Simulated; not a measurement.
# The substitutional impurity I_O in CaO (Fm-3m) at charge −1

Aim: the structure, spin and electronic states of I_O in CaO (Fm-3m) with charge −1. The model is a cell of 54 host atoms with 1 O taken out and 1 I put in.

Method: plane-wave PAW DFT, r2SCAN; relaxation and single points of a defect supercell at fixed charge in a uniform background.

### Step 1. The starting structure

The cell holds 54 atoms: 27 Ca, 26 O and 1 I. Cell: a = 10.173 Å, b = 10.173 Å, c = 10.173 Å, α = 60.0°, β = 60.0°, γ = 60.0°. It derives from CaO (space group Fm-3m). Nearest the centre at fractional (0.500, 0.500, 0.500): I28 at 0.00 Å, Ca51 at 2.40 Å, Ca47 at 2.40 Å, Ca35 at 2.40 Å, Ca45 at 2.40 Å, Ca29 at 2.40 Å, Ca33 at 2.40 Å, O22 at 3.39 Å. The cell carries charge −1.

Coordinates:

```xyz
54
Lattice="0.0000 7.1931 7.1931 7.1931 0.0000 7.1931 7.1931 7.1931 0.0000" Properties=species:S:1:pos:R:3 pbc="T T T"
Ca    0.0000    0.0000    0.0000
O     2.3977    2.3977    2.3977
Ca    2.3977    2.3977    0.0000
O     4.7954    4.7954    2.3977
Ca    4.7954    4.7954    0.0000
O     7.1931    7.1931    2.3977
Ca    2.3977    0.0000    2.3977
O     4.7954    2.3977    4.7954
Ca    4.7954    2.3977    2.3977
O     7.1931    4.7954    4.7954
Ca    7.1931    4.7954    2.3977
O     9.5908    7.1931    4.7954
Ca    4.7954    0.0000    4.7954
O     7.1931    2.3977    7.1931
Ca    7.1931    2.3977    4.7954
O     9.5908    4.7954    7.1931
Ca    9.5908    4.7954    4.7954
O    11.9885    7.1931    7.1931
Ca    0.0000    2.3977    2.3977
O     2.3977    4.7954    4.7954
Ca    2.3977    4.7954    2.3977
O     4.7954    7.1931    4.7954
Ca    4.7954    7.1931    2.3977
O     7.1931    9.5908    4.7954
Ca    2.3977    2.3977    4.7954
O     4.7954    4.7954    7.1931
Ca    4.7954    4.7954    4.7954
I     7.1931    7.1931    7.1931
Ca    7.1931    7.1931    4.7954
O     9.5908    9.5908    7.1931
Ca    4.7954    2.3977    7.1931
O     7.1931    4.7954    9.5908
Ca    7.1931    4.7954    7.1931
O     9.5908    7.1931    9.5908
Ca    9.5908    7.1931    7.1931
O    11.9885    9.5908    9.5908
Ca    0.0000    4.7954    4.7954
O     2.3977    7.1931    7.1931
Ca    2.3977    7.1931    4.7954
O     4.7954    9.5908    7.1931
Ca    4.7954    9.5908    4.7954
O     7.1931   11.9885    7.1931
Ca    2.3977    4.7954    7.1931
O     4.7954    7.1931    9.5908
Ca    4.7954    7.1931    7.1931
O     7.1931    9.5908    9.5908
Ca    7.1931    9.5908    7.1931
O     9.5908   11.9885    9.5908
Ca    4.7954    4.7954    9.5908
O     7.1931    7.1931   11.9885
Ca    7.1931    7.1931    9.5908
O     9.5908    9.5908   11.9885
Ca    9.5908    9.5908    9.5908
O    11.9885   11.9885   11.9885
```

The host's dielectric constants go in as inputs: 3.85 for the electrons alone, 16.67 with the ions, computed on the host (DFPT, PBEsol, on the r2SCAN cell), and a cell off the functional's own equilibrium shifts the ionic part.

The cell's shortest repeat is 10.2 Å.

### Step 2. Relaxation, r2SCAN

Each atom starts 0.05 Å or so off its site in a random direction: a symmetric start keeps its symmetry, and would miss off-centre moves and Jahn–Teller distortions. Forces are taken at one point at (¼, ¼, ¼). The cell holds 1 electron more than the neutral one, with a uniform background that keeps it neutral on the whole.

qm1.relax/input.yaml

```yaml
crystal:
  lattice:
    - [0.0, 2.39769239, 2.39769239]
    - [2.39769239, 0.0, 2.39769239]
    - [2.39769239, 2.39769239, 0.0]
  atoms:
    - { symbol: Ca, position: [0.0, 0.0, 0.0] }
    - { symbol: O, position: [0.5, 0.5, 0.5] }
  supercell: [3, 3, 3]
  defects: [{ substitution: { at: 27, symbol: I } }]
total_charge: -1
basis:
  ecutwfc: 500
  xc_grid: 2
hamiltonian:
  xc: r2scan
  pseudopotentials: { kind: paw, paw: { folder: soft_1 } }
kpoints:
  mp_grid: { grid: [1, 1, 1], shift: [0.25, 0.25, 0.25] }
scf:
  occupations: { method: fixed }
  max_iter: 60
output:
  forces: true
  charged_corrections: { epsilon: 3.85, static_epsilon: 16.67 }
relax:
  f_tol: 0.02
  max_steps: 80
  random_displacement: { amplitude: 0.05, seed: 7110 }
checkpoint:
  write: "../qm1.relax.run"
  compress: false
  write_wavefunctions: true
  write_every: 100000
```

Started as:

```sh
$ dft run input.yaml --threads 4 --pin off --max-ram 15073MiB --backend cpu --events-out ev --progress --plain --runs-dir out
```

Numbers of over 12 decimals in the logs are rounded to 6 here.

The program printed:

```text
[... repeated set-up lines and file paths are left out, and long positions are rounded to six places ...]
Engine: dft, x86_64-unknown-linux-gnu
Pseudopotentials: kind: paw
Pseudopotential: Ca, paw, valence charge 10, recommended cutoff 500 eV (meta_gga), soft_1/Ca.paw
Pseudopotential: O, paw, valence charge 6, recommended cutoff 500 eV (meta_gga), soft_1/O.paw
Pseudopotential: I, paw, valence charge 17, recommended cutoff 500 eV (meta_gga), soft_1/I.paw
Functional definition: r2SCAN
  parameter k0 = 0.174
  parameter k1 = 0.065
  parameter a1 = 4.9479
  exchange = r2scan_x(k0 = k0, k1 = k1, a1 = a1)
  correlation = r2scan_c
Crystal: 54 atoms, lattice volume = 744.345 Å³
Basis set: ecut = 500 eV, 18883 PW (Γ), exchange–correlation on 150×150×150 points (8 copies of the dense FFT grid, shifted against one another)
Bands: 276, of which v1, the nominal top of the filled ones, is band 222 counted from 1 (221 counted from 0)
Symmetry: 1 space group operations
k-points: 1
Non-local potential: Ca, projectors of the file, l = 0: 3, l = 1: 2, l = 2: 2
Non-local potential: O, projectors of the file, l = 0: 2, l = 1: 2, l = 2: 1
Non-local potential: I, projectors of the file, l = 0: 2, l = 1: 2, l = 2: 2, l = 3: 1
PAW form: soft (Blöchl's): semilocal exchange-correlation on the pseudo side does not see the compensation charge
PAW frozen core: Ca, regenerated for the run's functional (the file was generated under x = pbe(κ = 0.804, μ = 0.219515), c = pbe(β = 0.066725))
PAW frozen core: O, regenerated for the run's functional (the file was generated under x = pbe(κ = 0.804, μ = 0.219515), c = pbe(β = 0.066725))
PAW frozen core: I, regenerated for the run's functional (the file was generated under x = pbe(κ = 0.804, μ = 0.219515), c = pbe(β = 0.066725))
PAW one-centre angular grid: Ca, 302 points (default); XC on 160 Gauss nodes
PAW one-centre angular grid: O, 302 points (default); XC on 160 Gauss nodes
PAW one-centre angular grid: I, 590 points (default); XC on 160 Gauss nodes
Initial density: superposition of atomic densities (chi_scale 0.1, normalization cell, long waves kept (reshape's long-wave potential 0.05 eV rms))
Initial wavefunctions: pseudopotential atomic-orbital guess
Functional: x = r2scan, c = r2scan; τ floored in thin density (d = 2e-4 eV/Å³)
SCF iter   1: F=—  HF=-71578.681282 eV  |F-HF|=—  |Δ(HF+E_count)|=         —  Δρ=9.24e-2  dr2=5.63e1  dr2_τ=1.46e0  ethr=3.10e-3  ⟨swp⟩=10.0  Hψ=1285  notcnv=0  defer=52
preconditioner: auto → Resta (q_TF=auto, 2.503 Å⁻¹)  ε∞=3.1  [insulator: Δε(μ)=0.037 eV  Ē_g=18.154 eV  n_scr=180 (ndim 8)  ℏωp=26.5 eV  f_vac=0.000  ε∞_Penn≈3.1]
SCF iter   2: F=—  HF=-71572.513690 eV  |F-HF|=—  |Δ(HF+E_count)|=    6.17e0  Δρ=3.73e-2  dr2=1.14e1  dr2_τ=1.88e0  ethr=3.10e-3  ⟨swp⟩=4.0  Hψ=526  notcnv=0  defer=52
SCF iter   3: F=—  HF=-71572.075677 eV  |F-HF|=—  |Δ(HF+E_count)|=   4.38e-1  Δρ=1.82e-2  dr2=2.65e0  dr2_τ=1.61e-1  ethr=2.58e-3  ⟨swp⟩=3.0  Hψ=383  notcnv=0  defer=52
SCF iter   4: F=—  HF=-71573.196292 eV  |F-HF|=—  |Δ(HF+E_count)|=    1.12e0  Δρ=1.07e-2  dr2=1.43e0  dr2_τ=6.19e-2  ethr=5.97e-4  ⟨swp⟩=4.0  Hψ=500  notcnv=0  defer=52
SCF iter   5: F=—  HF=-71573.072577 eV  |F-HF|=—  |Δ(HF+E_count)|=   1.24e-1  Δρ=4.73e-3  dr2=2.31e-1  dr2_τ=9.18e-3  ethr=3.23e-4  ⟨swp⟩=4.0  Hψ=315  notcnv=0  defer=52
SCF iter   6: F=—  HF=-71573.090650 eV  |F-HF|=—  |Δ(HF+E_count)|=   1.81e-2  Δρ=5.55e-3  dr2=4.02e-1  dr2_τ=9.71e-3  ethr=5.21e-5  ⟨swp⟩=4.0  Hψ=385  notcnv=0  defer=52
SCF iter   7: F=—  HF=-71573.087269 eV  |F-HF|=—  |Δ(HF+E_count)|=   3.38e-3  Δρ=2.82e-3  dr2=1.22e-1  dr2_τ=2.40e-3  ethr=5.21e-5  ⟨swp⟩=3.0  Hψ=315  notcnv=0  defer=52
SCF iter   8: F=—  HF=-71573.080791 eV  |F-HF|=—  |Δ(HF+E_count)|=   6.48e-3  Δρ=1.57e-3  dr2=3.19e-2  dr2_τ=4.20e-4  ethr=2.74e-5  ⟨swp⟩=3.0  Hψ=232  notcnv=0  defer=52
SCF iter   9: F=—  HF=-71573.081714 eV  |F-HF|=—  |Δ(HF+E_count)|=   9.23e-4  Δρ=2.02e-3  dr2=5.94e-2  dr2_τ=9.11e-4  ethr=7.18e-6  ⟨swp⟩=3.0  Hψ=316  notcnv=0  defer=52
SCF iter  10: F=—  HF=-71573.081115 eV  |F-HF|=—  |Δ(HF+E_count)|=   5.99e-4  Δρ=9.38e-4  dr2=1.12e-2  dr2_τ=5.27e-4  ethr=7.18e-6  ⟨swp⟩=3.0  Hψ=234  notcnv=0  defer=52
SCF iter  11: F=—  HF=-71573.081553 eV  |F-HF|=—  |Δ(HF+E_count)|=   4.38e-4  Δρ=1.22e-3  dr2=2.07e-2  dr2_τ=1.30e-4  ethr=2.52e-6  ⟨swp⟩=2.0  Hψ=230  notcnv=0  defer=51
SCF iter  12: F=—  HF=-71573.081229 eV  |F-HF|=—  |Δ(HF+E_count)|=   3.24e-4  Δρ=6.78e-4  dr2=6.47e-3  dr2_τ=4.14e-5  ethr=2.52e-6  ⟨swp⟩=1.0  Hψ=227  notcnv=0  defer=51
SCF iter  13: F=—  HF=-71573.082606 eV  |F-HF|=—  |Δ(HF+E_count)|=   1.38e-3  Δρ=2.43e-4  dr2=8.60e-4  dr2_τ=5.28e-6  ethr=1.46e-6  ⟨swp⟩=1.0  Hψ=276  notcnv=0  defer=51
SCF iter  14: F=—  HF=-71573.082600 eV  |F-HF|=—  |Δ(HF+E_count)|=   6.89e-6  Δρ=1.33e-4  dr2=2.45e-4  dr2_τ=4.86e-6  ethr=1.94e-7  ⟨swp⟩=2.0  Hψ=228  notcnv=0  defer=51
SCF iter  15: F=—  HF=-71573.082602 eV  |F-HF|=—  |Δ(HF+E_count)|=   2.64e-6  Δρ=1.75e-4  dr2=4.40e-4  dr2_τ=3.98e-6  ethr=5.51e-8  ⟨swp⟩=2.0  Hψ=244  notcnv=0  defer=51
SCF iter  16: F=—  HF=-71573.082596 eV  |F-HF|=—  |Δ(HF+E_count)|=   6.56e-6  Δρ=4.14e-5  dr2=2.47e-5  dr2_τ=1.21e-7  ethr=5.51e-8  ⟨swp⟩=2.0  Hψ=228  notcnv=0  defer=51
SCF iter  17: F=—  HF=-71573.082596 eV  |F-HF|=—  |Δ(HF+E_count)|=   3.34e-8  Δρ=2.73e-5  dr2=1.08e-5  dr2_τ=2.01e-7  ethr=2.25e-9  ⟨swp⟩=6.0  Hψ=803  notcnv=0
SCF iter  18: F=-71573.082590 eV  HF=-71573.082595 eV  |F-HF|=4.98e-6  |Δ(HF+E_count)|=   7.72e-8  Δρ=2.49e-5  dr2=9.05e-6  dr2_τ=4.93e-8  ethr=2.25e-9  ⟨swp⟩=4.0  Hψ=586  notcnv=0
SCF 1 converged in 18 iterations: F = -71573.082590 eV  dr2 = 9.05e-6
  greatest PAW one-centre occupation: 0.999 electrons in one spin orbital (limit 2), on the I atom at site 27 (counted from 0), in its partial waves of l = 2
relax step   1: F+E_penalty+E_count = -71573.08259050 eV  Δ(F+E_penalty+E_count) = +0.000e0 eV  max|allowed force component| = 8.513e0 eV/Å  Δτ_max = 0.0000 Å  (18 SCF iters, dr2 threshold 1.00e-5 eV, accepted)
[... the SCF cycles and remarks between the steps are left out from here to the last step ...]
relax step   2: F+E_penalty+E_count = -71578.63900248 eV  Δ(F+E_penalty+E_count) = -5.556e0 eV  max|allowed force component| = 2.766e0 eV/Å  Δτ_max = 0.1949 Å  (7 SCF iters, dr2 threshold 1.00e-4 eV, accepted)
relax step   3: F+E_penalty+E_count = -71580.04721368 eV  Δ(F+E_penalty+E_count) = -1.408e0 eV  max|allowed force component| = 3.848e-1 eV/Å  Δτ_max = 0.1842 Å  (6 SCF iters, dr2 threshold 1.00e-4 eV, accepted)
[...]
relax step   9: F+E_penalty+E_count = -71579.99200081 eV  Δ(F+E_penalty+E_count) = +1.291e-1 eV  max|allowed force component| = 3.062e-1 eV/Å  Δτ_max = 0.0632 Å  (9 SCF iters, rejected (line search))
relax step  10: F+E_penalty+E_count = -71580.12244975 eV  Δ(F+E_penalty+E_count) = -1.306e-3 eV  max|allowed force component| = 3.198e-2 eV/Å  Δτ_max = 0.0032 Å  (8 SCF iters, accepted)
relax step  11: F+E_penalty+E_count = -71579.74341845 eV  Δ(F+E_penalty+E_count) = +3.790e-1 eV  max|allowed force component| = 5.644e-1 eV/Å  Δτ_max = 0.0985 Å  (8 SCF iters, dr2 threshold 1.02e-6 eV, rejected (line search))
relax step  12: F+E_penalty+E_count = -71580.12433143 eV  Δ(F+E_penalty+E_count) = -1.882e-3 eV  max|allowed force component| = 3.786e-2 eV/Å  Δτ_max = 0.0041 Å  (9 SCF iters, accepted)
relax step  13: F+E_penalty+E_count = -71580.10675029 eV  Δ(F+E_penalty+E_count) = +1.758e-2 eV  max|allowed force component| = 1.223e-1 eV/Å  Δτ_max = 0.0303 Å  (7 SCF iters, dr2 threshold 1.43e-6 eV, rejected (line search))
relax step  14: F+E_penalty+E_count = -71580.12670578 eV  Δ(F+E_penalty+E_count) = -2.374e-3 eV  max|allowed force component| = 3.460e-2 eV/Å  Δτ_max = 0.0052 Å  (8 SCF iters, accepted)
relax step  15: F+E_penalty+E_count = -71580.12289210 eV  Δ(F+E_penalty+E_count) = +3.814e-3 eV  max|allowed force component| = 8.077e-2 eV/Å  Δτ_max = 0.0161 Å  (6 SCF iters, dr2 threshold 9.99e-7 eV, rejected (line search))
SCF iter   1: F=—  HF=-71580.117993 eV  |F-HF|=—  |Δ(HF+E_count)|=         —  Δρ=9.43e-4  dr2=7.35e-3  dr2_τ=5.14e-2  ethr=2.18e-5  ⟨swp⟩=6.0  Hψ=498  notcnv=0  defer=52
SCF iter   2: F=—  HF=-71580.126850 eV  |F-HF|=—  |Δ(HF+E_count)|=   8.86e-3  Δρ=4.10e-4  dr2=1.22e-3  dr2_τ=1.48e-4  ethr=1.65e-6  ⟨swp⟩=2.0  Hψ=515  notcnv=0  defer=52
SCF iter   3: F=—  HF=-71580.126661 eV  |F-HF|=—  |Δ(HF+E_count)|=   1.89e-4  Δρ=1.90e-4  dr2=2.51e-4  dr2_τ=3.98e-5  ethr=2.74e-7  ⟨swp⟩=3.0  Hψ=422  notcnv=0  defer=52
SCF iter   4: F=—  HF=-71580.126660 eV  |F-HF|=—  |Δ(HF+E_count)|=   1.27e-6  Δρ=5.62e-5  dr2=1.82e-5  dr2_τ=2.44e-6  ethr=5.65e-8  ⟨swp⟩=2.0  Hψ=336  notcnv=0  defer=52
SCF iter   5: F=—  HF=-71580.128130 eV  |F-HF|=—  |Δ(HF+E_count)|=   1.47e-3  Δρ=1.26e-5  dr2=1.00e-6  dr2_τ=2.11e-7  ethr=4.11e-9  ⟨swp⟩=2.0  Hψ=448  notcnv=0  defer=52
SCF iter   6: F=—  HF=-71580.128130 eV  |F-HF|=—  |Δ(HF+E_count)|=   2.02e-7  Δρ=5.41e-6  dr2=1.56e-7  dr2_τ=1.26e-8  ethr=2.25e-10  ⟨swp⟩=3.0  Hψ=422  notcnv=0  defer=52
SCF iter   7: F=-71580.128130 eV  HF=-71580.128130 eV  |F-HF|=7.18e-8  |Δ(HF+E_count)|=   7.57e-8  Δρ=3.95e-6  dr2=9.32e-8  dr2_τ=9.94e-9  ethr=2.25e-11  ⟨swp⟩=4.0  Hψ=805  notcnv=0
SCF 16 converged in 7 iterations: F = -71580.128130 eV  dr2 = 9.32e-8
relax step  16: F+E_penalty+E_count = -71580.12813024 eV  Δ(F+E_penalty+E_count) = -1.424e-3 eV  max|allowed force component| = 1.191e-2 eV/Å  Δτ_max = 0.0058 Å  (7 SCF iters, accepted)
NSCF: frozen V_eff on 1 k-points
the band table was solved once a step of the walk had ended and its energy, with any forces and stress, was formed, with the checks that follow a solve (1259 applications of the Hamiltonian). They found nothing against the state; [...]
iter 1 solved again at ethr=2.09e-11 eV; its pass at ethr=3.10e-3 eV (dr2=9.29e-8 eV) is discarded
SCF iter   1: F=—  HF=-71580.128130 eV  |F-HF|=—  |Δ(HF+E_count)|=         —  Δρ=3.95e-6  dr2=9.32e-8  dr2_τ=9.94e-9  ethr=2.09e-11  ⟨swp⟩=1.0  Hψ=768  notcnv=0
SCF iter   2: F=-71580.128130 eV  HF=-71580.128130 eV  |F-HF|=2.44e-9  |Δ(HF+E_count)|=   1.76e-8  Δρ=1.03e-6  dr2=6.48e-9  dr2_τ=3.05e-9  ethr=2.09e-11  ⟨swp⟩=4.0  Hψ=767  notcnv=0
SCF 17 converged in 2 iterations: F = -71580.128130 eV  dr2 = 6.48e-9
NSCF: frozen V_eff on 1 k-points
the band table was solved once a step of the walk had ended and its energy, with any forces and stress, was formed, with the checks that follow a solve (899 applications of the Hamiltonian). They found nothing against the state; [...]
SCF converged after 2 iterations
Free energy (F): -71580.128130 eV
Harris-Foulkes:  -71580.128130 eV  (|F-HF|=2.44e-9)
Internal energy: -71580.128130 eV  (E = F + TS)
E sigma→0 (E₀):  -71580.128130 eV
Fermi energy:    12.364588 eV
--- Per-component energies (eV) ---
  E_band       = -3184.375815
  E_kinetic    = 11568.359674
  E_local      = -25150.913049  (includes V_loc(G=0)·N_el)
  E_nonlocal   = 3889.694758
  E_hartree    = 8586.635241
  E_xc         = -5452.917193
  E_vxc        = -7736.853554  (∫ρ·V_xc dr)
  E_paw        = -32615.715321  (= ΣΔE_a)
  E_vpaw       = -3400.275994  (= ΣTr[D̂ρ^β])
  E_aug_tail   = 0.006404  (compensation charges beyond the density's cutoff)
  E_vtau       = 472.333899  (kinetic-family band-sum trace: ∫τ·v_τ [+ j·A + Jᵃ·Aᵃ] dr)
  E_ewald      = -32398.563296
  E_core_change = -6.715348  (= ΣΔE_core)
  E_smearing   = -0.000000  (= −TS)
  E_closure    = -0.000000  (closes the sum)
  E_deformation_potential = -19.805220  (in the stress; not in F)
  Σ components = -71580.128130   (vs F -71580.128130, Δ=0.00e0)
--- Forces (eV/Å), atoms counted from 1 ---
  atom   1  Ca    -0.00029275     0.00163093    -0.00234709
  atom   2  O     -0.00164597    -0.00403082     0.00107188
  [... 9 atoms left out ...]
  atom  12  O     -0.00653051     0.00524457    -0.00171264
  [... 15 atoms left out ...]
  atom  28  I     -0.00613850     0.00426034     0.00378016
  atom  29  Ca    -0.00061976    -0.00199828    -0.00635701
  atom  30  O     -0.00147386    -0.00197138    -0.00600278
  [... 1 atom left out ...]
  atom  32  O     -0.00418637     0.00299273     0.00244752
  atom  33  Ca     0.00237541    -0.00461544    -0.00070186
  [... 1 atom left out ...]
  atom  35  Ca     0.00161559    -0.00658951    -0.00332596
  [... 9 atoms left out ...]
  atom  45  Ca     0.00643645     0.00179548    -0.00047557
  [... 1 atom left out ...]
  atom  47  Ca    -0.00648646    -0.00466734    -0.00167939
  [... 3 atoms left out ...]
  atom  51  Ca    -0.00033359     0.00260698     0.00105348
  [... 3 atoms left out ...]
  max |Σ_I F_I| component: 2.99e-2 eV/Å
--- Charged-cell corrections in eV (Makov–Payne, q = -1.000 e, ε = 16.670) ---
  F (periodic)     = -71580.128130  (uncorrected; the corrections below are reported, never added to it)
  E_corr1          = +0.137647  (monopole, q²α_M/2εL)
  F Makov-Payne    = -71579.990483  (F + E_corr1; no measured alignment; for a localised charge, not one spread in a band: unchecked)
  no potential alignment in this run, which stands beside a crystal: run the host's input off dft write-host-input, and read the two finished runs by dft place-levels (neither reads a slab, a wire or a sheet, whose cell leaves a vacuum)
--- Band table (eV) ---
  k-point 0: bands = ["-37.1525", "-37.1523", "-37.1198", "-37.1114", [... 268 left out ...] "16.1932", "16.2012", "16.2274", "16.2495"]
--- Relaxed structure (16 steps of the walk, 11 accepted, 0 SCFs on fresh bases) ---
  F+E_penalty+E_count = -71580.12813024 eV   max|allowed force component| = 1.191e-2 eV/Å
  atoms:
    - { symbol: Ca, position: [-0.000305, -9.418630136102227e-5, -0.000124] }
    - { symbol: O, position: [0.166005, 0.166198, 0.166289] }
    [... 9 atoms left out ...]
    - { symbol: O, position: [0.163921, 0.500062, 0.835483] }
    [... 15 atoms left out ...]
    - { symbol: I, position: [0.499659, 0.499902, 0.499914] }
    - { symbol: Ca, position: [0.309878, 0.312891, 0.689022] }
    - { symbol: O, position: [0.501223, 0.499848, 0.835203] }
    [... 1 atom left out ...]
    - { symbol: O, position: [0.499523, 0.835540, 0.164340] }
    - { symbol: Ca, position: [0.312724, 0.688928, 0.310078] }
    [... 1 atom left out ...]
    - { symbol: Ca, position: [0.310657, 0.686827, 0.689764] }
    [... 9 atoms left out ...]
    - { symbol: Ca, position: [0.688702, 0.310048, 0.312913] }
    [... 1 atom left out ...]
    - { symbol: Ca, position: [0.689439, 0.310865, 0.686964] }
    [... 3 atoms left out ...]
    - { symbol: Ca, position: [0.686610, 0.689799, 0.310715] }
    [... 3 atoms left out ...]
```

It took 5.9 min on 4 threads of Intel Xeon Platinum 8259CL at 2.50GHz (Skylake/Cascade Lake), shared host; peak memory 2 GiB; 21 min of CPU time.

The steps of the relaxation:

```tsv
step	energy less that of the first step (eV)	largest force component (eV/Å)
1	0.0000	8.5128
2	-5.5564	2.7661
3	-6.9646	0.3848
4	-6.8705	1.0578
5	-7.0305	0.0900
6	-7.0359	0.0314
7	-7.0369	0.0183
8	-7.0386	0.0301
9	-6.9094	0.3062
10	-7.0399	0.0320
11	-6.6608	0.5644
12	-7.0417	0.0379
13	-7.0242	0.1223
14	-7.0441	0.0346
15	-7.0403	0.0808
16	-7.0455	0.0119
```

Relaxation steps 4, 9, 11, 13, 15 were tried and not accepted.

The atoms that moved most (Å, from the sites as typed, ahead of the random displacement, the mean shift of all atoms taken out):

```tsv
atom	dx	dy	dz	length
Ca51	0.005	-0.016	0.313	0.314
Ca47	-0.014	0.313	0.006	0.313
Ca45	-0.313	0.015	-0.006	0.313
Ca35	0.313	0.006	-0.015	0.313
Ca29	0.015	-0.005	-0.312	0.313
Ca33	-0.006	-0.312	0.015	0.313
O50	-0.013	0.011	0.083	0.085
O42	0.010	0.083	-0.013	0.085
```

The largest force component ends at 0.0119 eV/Å, within the tolerance of 0.02 eV/Å. The energy fell by 7.05 eV, counted from the randomly displaced start.

Neighbours of I28 at the end:

```tsv
atom	distance (Å)
Ca33	2.710
Ca35	2.710
Ca29	2.710
Ca47	2.711
Ca51	2.711
Ca45	2.711
O40	3.414
O32	3.414
O12	3.414
O46	3.418
O34	3.418
O10	3.418
O22	3.418
O30	3.418
O26	3.420
O16	3.426
```

(Part 1 of 2 ends here.)

[Logs are printed without paths, hosts, clocks, repeated set-up lines and the standing remarks that a program may print on its own settings, such as how far it seeks lower states.]

[Hosts, paths, dates, database ids (printed as entryN), source tags and the programs' standing remarks are cut or masked in the printed files.]

[A defect's name tells the site on which it was built; relaxed atoms can leave that site.]

[For some hosts the program warned that the k-mesh of the response run may be too coarse for force constants and the static dielectric constant; such warnings are not shown here.]
